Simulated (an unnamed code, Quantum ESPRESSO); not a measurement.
# CdTe (F-43m): what goes wrong in a phonon run

What do faulty inputs do to a phonon run on CdTe (F-43m)?

Main program and level: Quantum ESPRESSO 7.5; DFT LDA, scalar-relativistic, plane waves, JTH PAW pseudopotentials.

The database entry behind the starting cell differs from later determinations by our own check (an axis about 1.1 % short against later determinations), so it need not match the best structure at ambient conditions.

## Step 1: The structure

The structure is cubic, space group F-43m (No. 216). The conventional cell has a = 6.410 Å, b = 6.410 Å, c = 6.410 Å, α = 90.00°, β = 90.00°, γ = 90.00°. Nearest to Cd lie 4 Te at 2.78 Å. Nearest to Te lie 4 Cd at 2.78 Å. Farther neighbours and most contacts between anions are not listed.

## Step 2: Ground state

Perturbation theory inherits every error of the wavefunctions, so the threshold is set near the limit of the arithmetic. With a gap, occupations are fixed, which also allows the response to an electric field.

Input file scf.in:

```
 &control
    calculation='scf',
    prefix='x',
    outdir='./tmp',
    pseudo_dir='./pseudo',
    tprnfor=.true.,
    tstress=.true.,
 /
 &system
    ibrav=2,
    celldm(1)=12.11314446,
    nat=2,
    ntyp=2,
    ecutwfc=40.0,
    ecutrho=200.0,
    occupations='fixed',
    nbnd=11,
 /
 &electrons
    conv_thr=1.0d-12,
    mixing_beta=0.7,
    electron_maxstep=100,
 /
ATOMIC_SPECIES
 Cd    112.4140  Cd.upf
 Te    127.6000  Te.upf
ATOMIC_POSITIONS crystal
 Cd     0.000000000   0.000000000   0.000000000
 Te     0.250000000   0.250000000   0.250000000
K_POINTS automatic
 6 6 6 0 0 0
```

Run with:

```sh
$ OMP_NUM_THREADS=1 mpirun -n 4 pw.x -nk 4 -in scf.in > scf.out
```

Output:

```text
[banners, grids, parts of the stress and lines that vanish by symmetry left out]
Program PWSCF v.7.5
     file Cd.upf: wavefunction(s)  0S 5P 0P 4D 0D renormalized
     file Te.upf: wavefunction(s)  0S 0P renormalized
[...]
kinetic-energy cutoff     =      40.0000  Ry
     charge density cutoff     =     200.0000  Ry
     scf convergence threshold =      1.0E-12
[...]
Exchange-correlation= SLA PW NOGX NOGC
                           (   1   4   0   0   0   0   0)
[...]
24 Sym. Ops. (no inversion) found
[...]
number of k points=    16
[...]
c_bands:  3 eigenvalues not converged
[...]
End of self-consistent calculation
[...]
highest occupied, lowest unoccupied level (ev):     5.4621    6.0745
!    total energy              =    -723.06761981 Ry
[...]
convergence has been achieved in  12 iterations
[...]
atom    1 type  1   force =     0.00000000    0.00000000    0.00000000
     atom    2 type  2   force =     0.00000000    0.00000000    0.00000000
     Total force =     0.000000     Total SCF correction =     0.000000
[...]
total   stress  (Ry/bohr**3)                   (kbar)     P=        0.52
[...]
XML data file, charge density, pseudopotentials, collected wavefunctions

   JOB DONE.
```

Wall time 5.5 s (4 MPI ranks of Arm Neoverse V1, shared host); 22 s of CPU time.

Read from the output:

| Property | Result |
| --- | --- |
| volume per atom | 32.92 Å³ |
| pressure | 0.05200 GPa |
| gap on the k-mesh | 0.6124 eV |

The cell stands at 0.052 GPa, close enough for phonons.

## Step 3: Linear response on the mesh

Linear response treats each wavevector in the unit cell, with no supercell; the 2×2×2 mesh fixes the range of the force constants to be had.

Input file ph.in:

```
phonons
 &inputph
    prefix='x',
    outdir='./tmp',
    fildyn='x.dyn',
    tr2_ph=1.0d-18,
    epsil=.true.,
    ldisp=.true.,
    nq1=2,
    nq2=2,
    nq3=2,
 /
```

Run with:

```sh
$ OMP_NUM_THREADS=1 mpirun -n 4 ph.x -nk 4 -in ph.in > ph.out
```

Output:

```text
[banners, grids, parts of the stress and lines that vanish by symmetry left out]
[banner, memory and clock lines left out]
Program PHONON v.7.5

     ./tmp/x.save/

     file Cd.upf: wavefunction(s)  0S 5P 0P 4D 0D renormalized
     file Te.upf: wavefunction(s)  0S 0P renormalized

     IMPORTANT: XC functional enforced from input :
     Exchange-correlation= PW
                           (   1   4   0   0   0   0   0)
     Any further DFT definition will be discarded
     Please, verify this is what you really want

     G-vector sticks info

     negative rho (up, down):  6.575E-03 0.000E+00
     Reading collected, re-writing distributed wavefunctions in ./tmp/

     Dynamical matrices for ( 2, 2, 2)  uniform grid of q-points
     (   3 q-points):
       N         xq(1)         xq(2)         xq(3)
       1   0.000000000   0.000000000   0.000000000
       2   0.500000000  -0.500000000   0.500000000
       3   0.000000000  -1.000000000   0.000000000

     Number and degeneracy of irreps per q-point
       N         xq(1)         xq(2)         xq(3)   N irreps
       1   0.000000000   0.000000000   0.000000000       2
        3   3
       2   0.500000000  -0.500000000   0.500000000       4
        1   1   2   2
       3   0.000000000  -1.000000000   0.000000000       4
[...]
Calculation of q =    0.0000000   0.0000000   0.0000000

     phonons

     bravais-lattice index     =            2
     lattice parameter (alat)  =      12.1131  a.u.
     unit-cell volume          =     444.3352 (a.u.)^3
     number of atoms/cell      =            2
     number of atomic types    =            2
     kinetic-energy cut-off    =      40.0000  Ry
     charge density cut-off    =     200.0000  Ry
     convergence threshold     =      1.0E-18
     beta                      =       0.7000
     number of iterations used =            4
     Exchange-correlation= PW
                           (   1   4   0   0   0   0   0)

     celldm(1)=   12.11314  celldm(2)=    0.00000  celldm(3)=    0.00000
     celldm(4)=    0.00000  celldm(5)=    0.00000  celldm(6)=    0.00000

     crystal axes: (cart. coord. in units of alat)
               a(1) = ( -0.5000  0.0000  0.5000 )
               a(2) = (  0.0000  0.5000  0.5000 )
               a(3) = ( -0.5000  0.5000  0.0000 )

     reciprocal axes: (cart. coord. in units 2 pi/alat)
               b(1) = ( -1.0000 -1.0000  1.0000 )
               b(2) = (  1.0000  1.0000  1.0000 )
               b(3) = ( -1.0000  1.0000 -1.0000 )

     Atoms inside the unit cell:

     Cartesian axes

     site n.  atom      mass           positions (alat units)
        1  Cd    112.4140   tau(    1) = (    0.00000    0.00000    0.00000  )
        2  Te    127.6000   tau(    2) = (   -0.25000    0.25000    0.25000  )

     Computing dynamical matrix for
                    q = (   0.0000000   0.0000000   0.0000000 )

     25 Sym.Ops. (with q -> -q+G )

     G cutoff =  743.3341  (  21187 G-vectors)     FFT grid: ( 40, 40, 40)
     G cutoff =  594.6673  (  15089 G-vectors)  smooth grid: ( 36, 36, 36)
     number of k points=    16

     PseudoPot. # 1 for Cd read from file:
     ./pseudo/Cd.upf
     Pseudo is Projector augmented-wave + core cor, Zval = 12.0
     Shape of augmentation charge: BESSEL

     PseudoPot. # 2 for Te read from file:
     ./pseudo/Te.upf
     Pseudo is Projector augmented-wave + core cor, Zval =  6.0
     Shape of augmentation charge: SINC**2

     Mode symmetry, T_d (-43m)  point group:

     Electric field:
     Dielectric constant
     Born effective charges in two ways

     Atomic displacements:
     There are    2 irreducible representations

     Representation     1      3 modes -  To be done

     Representation     2      3 modes -  To be done

     Alpha used in Ewald sum =   2.0000

     negative rho (up, down):  6.575E-03 0.000E+00

     Electric Fields Calculation

      iter #   1   av.it.:   7.7
      thresh= 1.000E-02 alpha_mix =  0.700 |ddv_scf|^2 =  1.185E-07

      [... iterations left out ...]
      iter #   8   av.it.:  17.4
      thresh= 7.147E-10 alpha_mix =  0.700 |ddv_scf|^2 =  2.354E-19

     End of electric fields calculation

          Dielectric constant in cartesian axis

          (      15.589450651       0.000000000       0.000000000 )
          (       0.000000000      15.589450651       0.000000000 )
          (       0.000000000      -0.000000000      15.589450651 )

          Effective charges (d Force / dE) in cartesian axis without acoustic sum rule applied (asr)

           atom    1  Cd    Mean Z*:        2.30954
      Ex  (        2.30954        0.00000       -0.00000 )
      Ey  (        0.00000        2.30954        0.00000 )
      Ez  (       -0.00000        0.00000        2.30954 )
           atom    2  Te    Mean Z*:       -2.54978
      Ex  (       -2.54978        0.00000       -0.00000 )
      Ey  (        0.00000       -2.54978       -0.00000 )
      Ez  (       -0.00000       -0.00000       -2.54978 )

          Effective charges Sum: Mean:       -0.24024
             -0.24024        0.00000       -0.00000
              0.00000       -0.24024       -0.00000
             -0.00000        0.00000       -0.24024

          Effective charges (d Force / dE) in cartesian axis with asr applied:
           atom    1  Cd    Mean Z*:        2.42966
      E*x (        2.42966       -0.00000       -0.00000 )
      E*y (       -0.00000        2.42966        0.00000 )
      E*z (       -0.00000        0.00000        2.42966 )
           atom    2  Te    Mean Z*:       -2.42966
      E*x (       -2.42966        0.00000        0.00000 )
      E*y (        0.00000       -2.42966       -0.00000 )
      E*z (        0.00000       -0.00000       -2.42966 )

     Representation #   1 modes #   1   2   3

     Self-consistent Calculation

      iter #   1   av.it.:   6.3
      thresh= 1.000E-02 alpha_mix =  0.700 |ddv_scf|^2 =  3.703E-08

      [... iterations left out ...]
      iter #   8   av.it.:  17.3
      thresh= 3.557E-10 alpha_mix =  0.700 |ddv_scf|^2 =  6.011E-20

     End of self-consistent calculation

     Convergence has been achieved

     Representation #   2 modes #   4   5   6

     Self-consistent Calculation

[...]
[... iterations left out ...]
[...]
End of self-consistent calculation

     Convergence has been achieved

     Number of q in the star =    1
     List of q in the star:
[...]
Dielectric constant in cartesian axis

          (      15.589450651       0.000000000       0.000000000 )
          (       0.000000000      15.589450651       0.000000000 )
          (       0.000000000      -0.000000000      15.589450651 )

          Effective charges (d Force / dE) in cartesian axis without acoustic sum rule applied (asr)

           atom    1  Cd    Mean Z*:        2.30954
      Ex  (        2.30954        0.00000       -0.00000 )
      Ey  (        0.00000        2.30954        0.00000 )
      Ez  (       -0.00000        0.00000        2.30954 )
           atom    2  Te    Mean Z*:       -2.54978
      Ex  (       -2.54978        0.00000       -0.00000 )
      Ey  (        0.00000       -2.54978       -0.00000 )
      Ez  (       -0.00000       -0.00000       -2.54978 )

          Effective charges Sum: Mean:       -0.24024
             -0.24024        0.00000       -0.00000
              0.00000       -0.24024       -0.00000
             -0.00000        0.00000       -0.24024

          Effective charges (d Force / dE) in cartesian axis with asr applied:
           atom    1  Cd    Mean Z*:        2.42966
      E*x (        2.42966       -0.00000       -0.00000 )
      E*y (       -0.00000        2.42966        0.00000 )
      E*z (       -0.00000        0.00000        2.42966 )
           atom    2  Te    Mean Z*:       -2.42966
      E*x (       -2.42966        0.00000        0.00000 )
      E*y (        0.00000       -2.42966       -0.00000 )
      E*z (        0.00000       -0.00000       -2.42966 )

          Effective charges (d P / du) in cartesian axis

           atom      1Cd
      Px  (        2.30952        0.00000        0.00000 )
      Py  (        0.00000        2.30952        0.00000 )
      Pz  (        0.00000        0.00000        2.30952 )
           atom      2Te
      Px  (       -2.54981       -0.00000        0.00000 )
      Py  (       -0.00000       -2.54981        0.00000 )
      Pz  (       -0.00000        0.00000       -2.54981 )

     Diagonalizing the dynamical matrix

     q = (    0.000000000   0.000000000   0.000000000 )

 **************************************************************************
     freq (    1) =       0.015314 [THz] =       0.510822 [cm-1]
     freq (    2) =       0.015314 [THz] =       0.510822 [cm-1]
     freq (    3) =       0.015314 [THz] =       0.510822 [cm-1]
     freq (    4) =       4.502230 [THz] =     150.178227 [cm-1]
     freq (    5) =       4.502230 [THz] =     150.178227 [cm-1]
     freq (    6) =       4.502230 [THz] =     150.178227 [cm-1]
 **************************************************************************

     Mode symmetry, T_d (-43m)  point group:

     freq (   1-   3) =          0.5  [cm-1]   --> T_2  G_15 P_4   I+R
     freq (   4-   6) =        150.2  [cm-1]   --> T_2  G_15 P_4   I+R

     Calculation of q =    0.5000000  -0.5000000   0.5000000
     [... set-up and bands at k+q left out ...]

     Mode symmetry, C_3v (3m)   point group:

     Atomic displacements:
     There are    4 irreducible representations

     Representation     1      1 modes -  To be done

     Representation     2      1 modes -  To be done

[...]
Message from routine init_vloc:
     Interpolation table for Vloc re-allocated

     Alpha used in Ewald sum =   2.0000

     negative rho (up, down):  6.575E-03 0.000E+00

     Representation #   1 mode #   1

     Self-consistent Calculation

[...]
[... iterations left out ...]
[...]
End of self-consistent calculation

     Convergence has been achieved

     Representation #   2 mode #   2

     Self-consistent Calculation

[...]
End of self-consistent calculation

     Convergence has been achieved

     Representation #   3 modes #   3   4

[...]
Convergence has been achieved

     Representation #   4 modes #   5   6

[...]
Convergence has been achieved

     Number of q in the star =    4
     List of q in the star:
[...]
Diagonalizing the dynamical matrix

     q = (    0.500000000  -0.500000000   0.500000000 )

 **************************************************************************
     freq (    1) =       0.848575 [THz] =      28.305400 [cm-1]
     freq (    2) =       0.848575 [THz] =      28.305400 [cm-1]
     freq (    3) =       3.317631 [THz] =     110.664244 [cm-1]
     freq (    4) =       4.523633 [THz] =     150.892169 [cm-1]
     freq (    5) =       4.589444 [THz] =     153.087386 [cm-1]
     freq (    6) =       4.589444 [THz] =     153.087386 [cm-1]
 **************************************************************************

     Mode symmetry, C_3v (3m)   point group:

     freq (   1-   2) =         28.3  [cm-1]   --> E    L_3
     freq (   3-   3) =        110.7  [cm-1]   --> A_1  L_1
     freq (   4-   4) =        150.9  [cm-1]   --> A_1  L_1
     freq (   5-   6) =        153.1  [cm-1]   --> E    L_3

     Calculation of q =    0.0000000  -1.0000000   0.0000000
     [... set-up and bands at k+q left out ...]

     Mode symmetry, D_2d (-42m) point group:

     Atomic displacements:
     There are    4 irreducible representations

[...]
Representation     3      2 modes -  To be done

     Representation     4      2 modes -  To be done

     Alpha used in Ewald sum =   2.0000

     negative rho (up, down):  6.575E-03 0.000E+00

     Representation #   1 mode #   1

[...]
Convergence has been achieved

     Representation #   2 mode #   2

[...]
Convergence has been achieved

     Representation #   3 modes #   3   4

     Self-consistent Calculation

[...]
[... iterations left out ...]
[...]
End of self-consistent calculation

     Convergence has been achieved

     Representation #   4 modes #   5   6

     Self-consistent Calculation

      iter #   1   av.it.:   8.5
      thresh= 1.000E-02 alpha_mix =  0.700 |ddv_scf|^2 =  5.683E-06

      [... iterations left out ...]
      iter #   8   av.it.:  17.2
      thresh= 5.960E-10 alpha_mix =  0.700 |ddv_scf|^2 =  1.573E-19

     End of self-consistent calculation

     Convergence has been achieved

     Number of q in the star =    3
     List of q in the star:
[...]
2   0.000000000   0.000000000  -1.000000000
          3  -1.000000000   0.000000000   0.000000000

     Diagonalizing the dynamical matrix

     q = (    0.000000000  -1.000000000   0.000000000 )

 **************************************************************************
     freq (    1) =       1.038368 [THz] =      34.636242 [cm-1]
     freq (    2) =       1.038368 [THz] =      34.636242 [cm-1]
     freq (    3) =       4.012758 [THz] =     133.851201 [cm-1]
     freq (    4) =       4.016752 [THz] =     133.984416 [cm-1]
     freq (    5) =       4.686086 [THz] =     156.311005 [cm-1]
     freq (    6) =       4.686086 [THz] =     156.311005 [cm-1]
 **************************************************************************

     Mode symmetry, D_2d (-42m) point group:

     freq (   1-   2) =         34.6  [cm-1]   --> E    X_5  W_3
     freq (   3-   3) =        133.9  [cm-1]   --> A_1  X_1  W_1
     freq (   4-   4) =        134.0  [cm-1]   --> B_2  X_3  W_2
     freq (   5-   6) =        156.3  [cm-1]   --> E    X_5  W_3
```

The job ended after 3.9 min (4 MPI ranks; 16 min of CPU time).

Read from the output:

| Property | Result |
| --- | --- |
| miss of the charge sum rule | 0.2402 e |
| largest acoustic frequency at the zone centre before the sum rule | 0.51 cm⁻¹ |
| highest optical zone-centre mode (no LO-TO term) | 150.2 cm⁻¹ |
| lowest optical zone-centre mode | 150.2 cm⁻¹ |
| mean high-frequency dielectric constant | 15.59 |
| largest Born charge in size (third of the trace) | 2.550 e |
| lowest mode on the q mesh (acoustic ones at the zone centre apart) | 28.31 cm⁻¹ |

Frequencies (cm⁻¹) at each irreducible wavevector; negative means imaginary. Frequencies by wavevector:

```csv
q (fractions),star,mode 1,mode 2,mode 3,mode 4,mode 5,mode 6
0 0 0,1,0.51,0.51,0.51,150.2,150.2,150.2
0 0 -0.5,4,28.31,28.31,110.7,150.9,153.1,153.1
0 -0.5 -0.5,3,34.64,34.64,133.8,134,156.3,156.3
```

Born charge (rows field, columns displacement), before the sum rule (e), principal values of the symmetric part by kind of site:

```csv
atom,atoms with these values,low,middle,high,mean
Cd1,1,2.31,2.31,2.31,2.31
Te2,1,-2.55,-2.55,-2.55,-2.55
```

In full for Te2:

```
-2.55  0.00  0.00
 0.00 -2.55  0.00
 0.00  0.00 -2.55
```

High-frequency dielectric tensor:

```
15.59  0.00  0.00
 0.00 15.59  0.00
 0.00  0.00 15.59
```

The acoustic modes at Γ come out as far as 0.5 cm⁻¹ from zero, where they should vanish, a small numerical error; the Born charges miss their sum rule by 0.24 e, too much: mesh or cutoff is short for the field response.

## Step 4: Self-consistent run for the response: a cutoff far too low

scf.in: that of step 2 with these lines changed.

```diff
@@ -13,4 +13,4 @@
     ntyp=2,
-    ecutwfc=40.0,
-    ecutrho=200.0,
+    ecutwfc=14.0,
+    ecutrho=70.0,
     occupations='fixed',
@@ -19,5 +19,5 @@
  &electrons
-    conv_thr=1.0d-12,
+    conv_thr=1.0d-10,
     mixing_beta=0.7,
-    electron_maxstep=100,
+    electron_maxstep=60,
  /
```

Run with:

```sh
$ OMP_NUM_THREADS=1 mpirun -n 4 pw.x -nk 4 -in scf.in > scf.out
```

Output:

```text
[banners, grids, parts of the stress and lines that vanish by symmetry left out]
[banner, memory and clock lines left out]
Program PWSCF v.7.5

[...]
kinetic-energy cutoff     =      14.0000  Ry
     charge density cutoff     =      70.0000  Ry
     scf convergence threshold =      1.0E-10
[...]
Exchange-correlation= SLA PW NOGX NOGC
                           (   1   4   0   0   0   0   0)
[...]
24 Sym. Ops. (no inversion) found
[...]
number of k points=    16
[...]
End of self-consistent calculation
[...]
highest occupied, lowest unoccupied level (ev):     5.3737    5.9552
!    total energy              =    -721.47287975 Ry
[...]
convergence has been achieved in  12 iterations
[...]
atom    1 type  1   force =    -0.00000000   -0.00000000   -0.00000000
     atom    2 type  2   force =     0.00000000    0.00000000   -0.00000000
     Total force =     0.000000     Total SCF correction =     0.000000
[...]
total   stress  (Ry/bohr**3)                   (kbar)     P=    -2124.75
[...]
XML data file, charge density, pseudopotentials, collected wavefunctions
```

Wall time 2.1 s (4 MPI ranks).

The run ended normally, but on settings that are not sound.

The fault: a cutoff far too low; the pressure is -212.5 GPa against 0.05200 GPa in the sound run.

The basis can't describe the potentials; the cutoff belongs at or above the value recommended for the files.

[end of part 1 of 2]

[Host names and launcher messages were left out of these logs when they were recorded.]

[Logs are printed without paths, hosts, clocks, repeated set-up lines and the standing remarks that a program may print on its own settings, such as how far it seeks lower states.]

[Hosts, paths, dates, database ids (printed as entryN), source tags and the programs' standing remarks are cut or masked in the printed files.]
